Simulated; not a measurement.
## Al64CN63 (C_N): charge-transition level (0/−1) of C_N above the valence top against share of exact exchange, fitted and tested on a withheld row

System: Al64CN63 (C_N), 64 Al, 63 N and 1 C in the cell. Cell as run: a = 14.686, b = 14.686, c = 11.753 Å, angles 125.1, 125.1, 94.5°, 128 atoms. From the study “How the gap and the level of C_N in AlN (P6_3mc) follow the exchange fraction”.

Method: plane-wave PAW DFT; relaxations with PBEsol, then single points with PBEsol and HSE06 form with several shares of exact exchange, on supercells at fixed charge in a uniform background. Settings shared by all rows: PAW set soft 1. The atoms were held at the semilocal structure, so a distortion that exact exchange would bring is missing. Only the charges −1 and 0 were run, each from one start, so (0/−1) need not be a change between stable states.

One row a share; atoms held at the PBEsol structures; one point at (¼, ¼, ¼).

The table, with one value held back:

```
share of exact exchange  charge-transition level (0/−1) of C_N above the valence top (eV)
                    0.1                                                            1.2079
                    0.2                                                                 ?
                   0.25                                                            1.6666
                    0.3                                                            1.8289
                    0.4                                                            2.1654
```

Q: Choose a law, fit it, and give the withheld charge-transition level (0/−1) of C_N above the valence top (share of exact exchange = 0.2).

**Law.** With the atoms held, the exchange term enters the Hamiltonian in proportion to its share α and the orbitals change little, so a charge-transition level of a localised state, formed from total energies and counted from the valence top, moves nearly on a straight line in α. In symbols, E = c0 + c1 α, with charge-transition level (0/−1) of C_N above the valence top in eV.

**Fit.** Least squares on 4 rows: the means are 0.2625 for α and 1.7172 for the value; the sums about the means are Sxx = 0.046875 and Sxy = 0.14921. So c1 = Sxy/Sxx = 3.18315 and c0 = 1.7172 − c1 × 0.2625 = 0.881624.

```
share of exact exchange     α  computed      fit  computed − fit
                    0.1   0.1    1.2079  1.19994         0.00796
                   0.25  0.25    1.6666  1.67741        -0.01081
                    0.3   0.3    1.8289  1.83657        -0.00767
                    0.4   0.4    2.1654  2.15488         0.01052
```

The slope is 0.318 eV for each 0.1 of exact exchange.

**Prediction.** At share of exact exchange = 0.2, α = 0.2, so the law predicts 1.51825 eV. The computed value is 1.5087 eV, 0.00955 below the prediction (0.6 % of it). The row lies between fitted rows, so this is an interpolation. The miss is about equal to the rms residual of the fit, 0.00935.

Measured cost of this study's runs, whether or not they are used above, on shared hosts:

| run | level | formula | atoms | charge | k-mesh | cutoff | hardware | runs | wall time |
| --- | --- | --- | --- | --- | --- | --- | --- | --- | --- |
| SCF, from a saved state | HSE06-type hybrid | Al64CN63 | 128 | -1 | 1×1×1 | 420 eV | 1 × NVIDIA GB200 (shared by up to 2 runs) with 32 threads of Arm Neoverse V2 | 3 | 11 to 14 s each |
| SCF and fields at the nuclei, from a saved state | HSE06-type hybrid, spin-polarised | Al64CN63 | 128 | 0 | 1×1×1 | 420 eV | 1 × NVIDIA GB200 (shared by up to 2 runs) with 32 threads of Arm Neoverse V2 | 3 | 29 to 34 s each |
| SCF and bands | HSE06-type hybrid | AlN | 16 | 0 | 2×2×2 | 420 eV | 1 × NVIDIA GB200 (shared by up to 2 runs) with 32 threads of Arm Neoverse V2 | 3 | 3.2 to 4 min each |
| place-levels (post-processing) | HSE06-type hybrid | Al64CN63 | 128 | 0 | – | – | 32 threads of Arm Neoverse V2 | 1 | 0.17 s |

Each time is that of one step. Some steps read the files of earlier runs, which need not all be listed here.

[Logs are printed without paths, hosts, clocks, repeated set-up lines and the standing remarks that a program may print on its own settings, such as how far it seeks lower states.]

[Hosts, paths, dates, database ids (printed as entryN), source tags and the programs' standing remarks are cut or masked in the printed files.]
